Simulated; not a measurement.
**GaAs (F-43m): modes against uniaxial strain along [110]**

Wanted: the shifts of the zone-centre modes of GaAs (F-43m) with strain.

Method: DFT LDA, scalar-relativistic, plane waves, PAW; PAW set soft_1.

This is a report of a sequence of runs, with most program output left out.

## 1. The starting structure

It takes space group F-43m (No. 216, cubic). Conventional cell: a = 5.654 Å, b = 5.654 Å, c = 5.654 Å, α = 90.00°, β = 90.00°, γ = 90.00°. Nearest to Ga lie 4 As at 2.45 Å. Nearest to As lie 4 Ga at 2.45 Å. Farther neighbours are not listed.

## 2. Relaxation

Harmonic phonons are second derivatives at a point where the forces vanish, and they are wanted at zero stress, so atoms and cell are relaxed first.

Input file input.yaml:

```yaml
crystal:
  lattice:
    - [0.0, 2.82685, 2.82685]
    - [2.82685, 0.0, 2.82685]
    - [2.82685, 2.82685, 0.0]
  atoms:
    - { symbol: Ga, position: [0.0, 0.0, 0.0] }
    - { symbol: As, position: [0.75, 0.75, 0.75] }
kpoints:
  mp_grid: { grid: [12, 12, 12] }
hamiltonian:
  xc: lda
  pseudopotentials: { kind: paw, paw: { folder: soft_1 }, xc_functional: pbe }
scf:
  occupations: { method: gaussian, width: 0.01 }
output:
  forces: true
  stress: true
  eigenvalues: true
  write_density: true
  write_potential: true
  elf: true
  volumetric_format: npy
relax:
  adjacent_minimum: "off"
  f_tol: 0.005
  max_steps: 80
  cell: { stress_tol: 0.05 }
```

On the command line:

```console
$ dft run input.yaml --threads 4 --pin off --max-ram 10240MiB --backend cpu --events-out ev --progress --plain --runs-dir out
```

Run time: 8.2 s. Hardware: 4 threads of Arm Neoverse V1, shared host; peak memory 0.41 GiB.

The steps of the relaxation:

| step | energy less that of the first step (eV) | largest force component (eV/Å) | pressure (GPa) | volume (Å³) |
| --- | --- | --- | --- | --- |
| 1 | 0.0000 | 0.0000 | -1.88 | 45.18 |
| 2 | -0.0071 | 0.0000 | -0.35 | 44.19 |
| 3 | -0.0074 | 0.0000 | 0.02 | 43.97 |
| 4* | -0.0072 | 0.0000 | 0.02 | 43.97 |

Relaxation steps marked * repeat the geometry before them on a plane-wave basis chosen anew for their cell, so energy and pressure can jump there.

The run keeps the 24 symmetry operations that it works with, so distortions that break them were not tested.

| conventional cell, symmetrised | before | after | change |
| --- | --- | --- | --- |
| a (Å) | 5.654 | 5.603 | -0.9 % |
| b (Å) | 5.654 | 5.603 | -0.9 % |
| c (Å) | 5.654 | 5.603 | -0.9 % |
| volume (Å³/atom) | 22.59 | 21.98 | -2.7 % |

The relaxed structure:

```xyz
2
Lattice="0.0000 2.8014 2.8014 2.8014 0.0000 2.8014 2.8014 2.8014 0.0000" Properties=species:S:1:pos:R:3 pbc="T T T"
Ga    0.0000    0.0000    0.0000
As    4.2021    4.2021    4.2021
```

Numbers from this step:

```yaml
pressure: 0.01694 GPa
gap_on_the_k_mesh: 0.4923 eV
volume_per_atom: 21.98 Å³
```

Electrostatic potential energy in the ac plane of a cell with a along [110], b along [-110] and c along [001] of the cube at fractional y = 0.000, with atoms of Ga and As within 0.2 Å of it. With pseudopotentials it is smooth inside the atoms' cores, unlike the true potential.

Ten even steps from '0' (-8 eV) to '9' (42 eV), each cell a mean:
```
9512333312895123333128
3113333321231133333212
1233333332112333333321
3333333333333333333333
3333333333333333333333
3333333333333333333333
3333333333333333333333
3333333333333333333333
3332101233333321012333
3331010023333310100233
3320386013333203860133
2220386012222203860122
1120011011111200110111
6312100111563121001115
9612333213996123332139
```
Columns run along a (7.9 Å; values clipped at the 3rd and 97th percentile), rows up along c (5.6 Å), edges of the conventional cell, whose origin can differ from the input's. Atoms in or near the plane, at fractional coordinates: Ga at (0.50, 0.00), Ga at (0.00, 0.00), As at (0.75, 0.25), As at (0.25, 0.25).

Valence density in the ac plane of a cell with a along [110], b along [-110] and c along [001] of the cube at fractional y = 0.000, with atoms of Ga and As within 0.2 Å of it. It is the smooth field of the valence electrons, not physical close to the nuclei.

Values in e/Å³, 8 rows by 16 columns, each cell a mean:
```
10  1  0  0  0  0  0  6 10  1  0  0  0  0  0  6
 0  0  0  0  0  0  0  0  0  0  0  0  0  0  0  0
 0  0  0  0  0  0  0  0  0  0  0  0  0  0  0  0
 0  0  0  0  0  0  0  0  0  0  0  0  0  0  0  0
 0  0  0  1  1  0  0  0  0  0  0  1  1  0  0  0
 0  0  1 11 18  2  0  0  0  0  1 11 18  2  0  0
 0  0  1  7 11  1  0  0  0  0  1  7 11  1  0  0
18  1  0  0  0  0  1 10 18  1  0  0  0  0  1 10
```
Columns run along a (7.9 Å), rows up along c (5.6 Å), edges of the conventional cell, whose origin can differ from the input's. Atoms in or near the plane, at fractional coordinates: Ga at (0.50, 0.00), Ga at (0.00, 0.00), As at (0.75, 0.25), As at (0.25, 0.25).

ELF in the ac plane of a cell with a along [110], b along [-110] and c along [001] of the cube at fractional y = 0.000, with atoms of Ga and As within 0.2 Å of it. It is the smooth field of the valence electrons, not physical close to the nuclei.

Ten even steps from '_' (0.01) to '@' (0.74), each cell a mean:
```
__..----------==--::____..----------==--::__
::----::..__..::----::::----::..__..::----::
----::..______..::--------::..______..::----
--::..__________..::----::..__________..::--
....________________......________________..
____________________________________________
______..::--::..____________..::--::..______
____..--**##**++::________..--**##**++::____
__..==**%%%%%%##++::____..==**%%%%%%##++::__
__::**####++**####==..__::**####++**####==..
::++##%%==..::**%%**--::++##%%==..::**%%**--
--**@@%%==..::##@@##==--**@@%%==..::##@@##==
--==%%@@##++**@@@@**----==%%@@##++**@@@@**--
..::++@@@@%%%%@@##--....::++@@@@%%%%@@##--..
....--**########==::__....--**########==::__
```
Columns run along a (7.9 Å), rows up along c (5.6 Å), edges of the conventional cell, whose origin can differ from the input's. Atoms in or near the plane, at fractional coordinates: Ga at (0.50, 0.00), Ga at (0.00, 0.00), As at (0.75, 0.25), As at (0.25, 0.25).

In this step the volume went from 22.59 to 21.98 Å³/atom.

## 3. Tight relaxation

A first tight relaxation and response on 12×12×12 k points, not shown, drew a warning on the mesh, so the tight relaxation is repeated on 20×20×20 points.

Input file input.yaml:

```yaml
crystal:
  lattice:
    - [0.0, 2.8015629883, 2.8015629883]
    - [2.8015629883, 0.0, 2.8015629883]
    - [2.8015629883, 2.8015629883, 0.0]
  atoms:
    - { symbol: Ga, position: [0.0, 0.0, 0.0] }
    - { symbol: As, position: [0.75, 0.75, 0.75] }
kpoints:
  mp_grid: { grid: [20, 20, 20] }
hamiltonian:
  xc: lda
  pseudopotentials: { kind: paw, paw: { folder: soft_1 }, xc_functional: pbe }
scf:
  occupations: { method: fixed }
output:
  forces: true
  stress: true
  eigenvalues: true
relax:
  adjacent_minimum: "off"
  f_tol: 0.001
  max_steps: 60
  cell: { stress_tol: 0.01 }
```

The job ended after 20 s (4 threads; peak memory 0.53 GiB).

Little changed from the start: no atom moved by 0.005 Å and no cell edge by 0.1 %.

Numbers from this step:

```yaml
pressure: 0.002421 GPa
gap_on_the_k_mesh: 0.4901 eV
volume_per_atom: 21.99 Å³
```

The forces vanish by symmetry and the pressure is 0.002 GPa, within the tolerances set. The cell now holds 21.99 Å³/atom.

## 4. Zone-centre response at rest

The modes at rest are the reference of the series, and the response to a field gives the dielectric tensor and the Born charges.

input.yaml, the sections that differ from step 3:

```yaml
crystal:
  lattice:
    - [0.0, 2.8016863313, 2.8016863313]
    - [2.8016863313, 0.0, 2.8016863313]
    - [2.8016863313, 2.8016863313, 0.0]
  atoms:
    - { symbol: Ga, position: [0.0, 0.0, 0.0] }
    - { symbol: As, position: [0.75, 0.75, 0.75] }
output:
  eigenvalues: true
phonons:
  method: dfpt
  dielectric: true
  rigid_motions: translations
# kpoints, hamiltonian, scf: as in step 3
# relax: removed
```

The job ended after 3.9 min (4 threads; peak memory 3.8 GiB).

Numbers from this step:

```
sum-rule residual before enforcement                    : 2.34e-4 eV/Å²
miss of the charge sum rule                             : 5.26e-5 e
estimated error of the dielectric tensor                : 0.03970
estimated error of the Born charges                     : 0.01565 e
point group                                             : -43m
highest optical mode at the zone centre (no LO-TO term) : 268.7 cm⁻¹
lowest optical zone-centre mode                         : 268.7 cm⁻¹
mean high-frequency dielectric constant                 : 13.97
largest Born charge (third of the trace)                : 2.060 e
mean static dielectric constant                         : 15.79
top of the zone-centre spectrum with the field          : 285.6 cm⁻¹
```

Without the LO-TO term. Patterns of degenerate modes are one choice out of their space. The modes at Γ (shares of kinetic energy by element, %):

| mode | frequency (cm⁻¹) | symmetry | Ga % | As % |
| --- | --- | --- | --- | --- |
| 1 | 0.0 | acoustic | 48 | 52 |
| 2 | 0.0 | acoustic | 48 | 52 |
| 3 | 0.0 | acoustic | 48 | 52 |
| 4 | 268.7 | T2 | 52 | 48 |
| 5 | 268.7 | T2 | 52 | 48 |
| 6 | 268.7 | T2 | 52 | 48 |

Displacements in mode 4 (268.7 cm⁻¹), the largest set to 1:
```
Ga1  1.00  0.00  0.00
As2 -0.93  0.00  0.00
```

Optical modes at the zone centre, without and with the macroscopic field of the longitudinal modes; each column is sorted by frequency, so a row need not hold one and the same mode. Modes with and without the field, by row:

| rank among optical modes | no field (cm⁻¹) | q along (1, 0, 0) (cm⁻¹) |
| --- | --- | --- |
| 1 | 268.7 | 268.7 |
| 2 | 268.7 | 268.7 |
| 3 | 268.7 | 285.6 |

Born charge (rows field, columns displacement) (e), principal values of the symmetric part by kind of site:

| atom | atoms with these values | low | middle | high | mean |
| --- | --- | --- | --- | --- | --- |
| Ga1 | 1 | 2.06 | 2.06 | 2.06 | 2.06 |
| As2 | 1 | -2.06 | -2.06 | -2.06 | -2.06 |

In full for Ga1:

```
2.06 0.00 0.00
0.00 2.06 0.00
0.00 0.00 2.06
```

High-frequency dielectric tensor:

```
13.97  0.00  0.00
 0.00 13.97  0.00
 0.00  0.00 13.97
```

Static dielectric tensor (ions relaxed, fixed cell):

```
15.79  0.00  0.00
 0.00 15.79  0.00
 0.00  0.00 15.79
```

Transverse modes. Infrared lines, with heights relative to the strongest:

| position (cm⁻¹) | label | relative intensity |
| --- | --- | --- |
| 269 | T2 | 100 |

Before it was imposed, the acoustic sum rule was missed by 2.3e-4 eV/Å² and the charge sum rule by 5.3e-5 e. Small misses are needed for a sound result but don't prove that mesh and cutoff are converged. The lowest optical mode is real, 269 cm⁻¹.

The log warns of the k mesh: “the force constants stand on the 20×20×20 k-mesh, whose period is 10.12 times the interband length at k = (0.0000, 0.0000, 0.0000), direct gap 0.490 eV, under 14: take them and everything formed from them as unconverged”. So the frequencies of this run count as unconverged too.

## 5. A member of the series: uniaxial strain of +4 % along [110]

The cell takes a uniaxial strain of +4 % along [110]. The strained length and the angles are held, while the rest of the cell and the atoms relax.

Input file input.yaml:

```yaml
crystal:
  lattice:
    - [0.0565127242, 2.8572410604, 2.7633440607]
    - [2.8572410604, 0.0565127242, 2.7633440607]
    - [2.9137537846, 2.9137537846, 0.0]
  atoms:
    - { symbol: Ga, position: [-0.0020763241, -0.0020763241, 0.0020763241] }
    - { symbol: As, position: [0.7520763241, 0.7520763241, 0.7479236759] }
  conventional_axes: [[0, 0, 1], [1, -1, 0], [1, 1, -1]]
kpoints:
  mp_grid: { grid: [20, 20, 20] }
hamiltonian:
  xc: lda
  pseudopotentials: { kind: paw, paw: { folder: soft_1 }, xc_functional: pbe }
scf:
  occupations: { method: gaussian, width: 0.02 }
output:
  forces: true
  stress: true
  eigenvalues: true
relax:
  adjacent_minimum: "off"
  f_tol: 0.001
  max_steps: 60
  cell: { stress_tol: 0.01, fix: [a, angles] }
```

It took 1.8 min on 4 threads; peak memory 1.3 GiB.

The steps of the relaxation:

| step | energy less that of the first step (eV) | largest force component (eV/Å) | pressure (GPa) | volume (Å³) |
| --- | --- | --- | --- | --- |
| 1 | 0.0000 | 0.0606 | -1.72 | 45.10 |
| 2 | -0.0005 | 0.0099 | -1.45 | 44.90 |
| 3 | -0.0006 | 0.0008 | -1.43 | 44.88 |
| 4* | -0.0005 | 0.0008 | -1.43 | 44.88 |

Relaxation steps marked * repeat the geometry before them on a plane-wave basis chosen anew for their cell, so energy and pressure can jump there.

Forces are held to the 4 operations that the run works with; a distortion that breaks them can't arise in this run.

| conventional cell, symmetrised | before | after | change |
| --- | --- | --- | --- |
| a (Å) | 3.961 | 3.961 | -0.0 % |
| b (Å) | 4.121 | 4.121 | -0.0 % |
| c (Å) | 5.527 | 5.500 | -0.5 % |
| volume (Å³/atom) | 22.55 | 22.44 | -0.5 % |

The relaxed structure:

```cif
data_structure
_symmetry_space_group_name_H-M 'P 1'
_symmetry_Int_Tables_number 1
_cell_length_a 3.9661
_cell_length_b 3.9661
_cell_length_c 4.1207
_cell_angle_alpha 58.703
_cell_angle_beta 58.703
_cell_angle_gamma 59.909
_cell_volume 44.88
loop_
_atom_site_label
_atom_site_type_symbol
_atom_site_fract_x
_atom_site_fract_y
_atom_site_fract_z
_atom_site_occupancy
Ga1 Ga 0.99726 0.99726 0.00274 1
As2 As 0.75274 0.75274 0.74726 1
```

This step gave:

| Property | Result |
| --- | --- |
| pressure | -1.428 GPa |
| gap on the k-mesh | 0.2482 eV |
| volume per atom | 22.44 Å³ |

The largest force component left is 0.77 meV/Å.

## 6. Zone-centre modes of the member: uniaxial strain of +4 % along [110]

The zone-centre modes follow for uniaxial strain of +4 % along [110].

input.yaml, the sections that differ from step 5:

```yaml
crystal:
  lattice:
    - [0.0565597492, 2.8571940354, 2.7501852072]
    - [2.8571940354, 0.0565597492, 2.7501852072]
    - [2.9137537846, 2.9137537846, 0.0]
  atoms:
    - { symbol: Ga, position: [-0.002742048, -0.002742048, 0.002742048] }
    - { symbol: As, position: [0.752742048, 0.752742048, 0.747257952] }
output:
  eigenvalues: true
phonons:
  method: dfpt
# kpoints, hamiltonian, scf: as in step 5
# relax: removed
```

Run time: 4.2 min. Hardware: 4 threads; peak memory 4.8 GiB.

Numbers from this step:

- sum-rule residual before enforcement: 1.50e-5 eV/Å²
- point group: mm2
- highest optical mode at the zone centre (no LO-TO term): 268.1 cm⁻¹
- lowest optical zone-centre mode: 254.0 cm⁻¹

Without the LO-TO term. Patterns of degenerate modes are one choice out of their space. The modes at Γ (shares of kinetic energy by element, %):

| mode | frequency (cm⁻¹) | symmetry | Ga % | As % |
| --- | --- | --- | --- | --- |
| 1 | 0.0 | acoustic | 48 | 52 |
| 2 | 0.0 | acoustic | 48 | 52 |
| 3 | 0.0 | acoustic | 48 | 52 |
| 4 | 254.0 | B2 | 52 | 48 |
| 5 | 260.9 | A1 | 52 | 48 |
| 6 | 268.1 | B1 | 52 | 48 |

Displacements in mode 4 (254.0 cm⁻¹), the largest set to 1:
```
Ga1  1.00  1.00  0.00
As2 -0.93 -0.93  0.00
```

Displacements in mode 6 (268.1 cm⁻¹), the largest set to 1:
```
Ga1  1.00 -1.00  0.00
As2 -0.93  0.93  0.00
```

Without the LO-TO term the lowest optical mode is real, 254 cm⁻¹, and the highest lies at 268.1 cm⁻¹.

## 7. A member of the series: uniaxial strain of -4 % along [110]

The cell takes a uniaxial strain of -4 % along [110]. The strained length and the angles are held, while the rest of the cell and the atoms relax.

input.yaml, the sections that differ from step 6:

```yaml
crystal:
  lattice:
    - [-0.0570507845, 2.7466696626, 2.8384297756]
    - [2.7466696626, -0.0570507845, 2.8384297756]
    - [2.6896188781, 2.6896188781, 0.0]
  atoms:
    - { symbol: Ga, position: [0.0022288995, 0.0022288995, -0.0022288995] }
    - { symbol: As, position: [0.7477711005, 0.7477711005, 0.7522288995] }
  conventional_axes: [[0, 0, 1], [1, -1, 0], [1, 1, -1]]
output:
  forces: true
  stress: true
  eigenvalues: true
relax:
  adjacent_minimum: "off"
  f_tol: 0.001
  max_steps: 60
  cell: { stress_tol: 0.01, fix: [a, angles] }
# kpoints, hamiltonian, scf: as in step 6
# phonons: removed
```

Wall time 1.8 min (4 threads); peak memory 1.2 GiB.

(Continued in part 2 of 2.)

[Logs are printed without paths, hosts, clocks, repeated set-up lines and the standing remarks that a program may print on its own settings, such as how far it seeks lower states.]

[Hosts, paths, dates, database ids (printed as entryN), source tags and the programs' standing remarks are cut or masked in the printed files.]
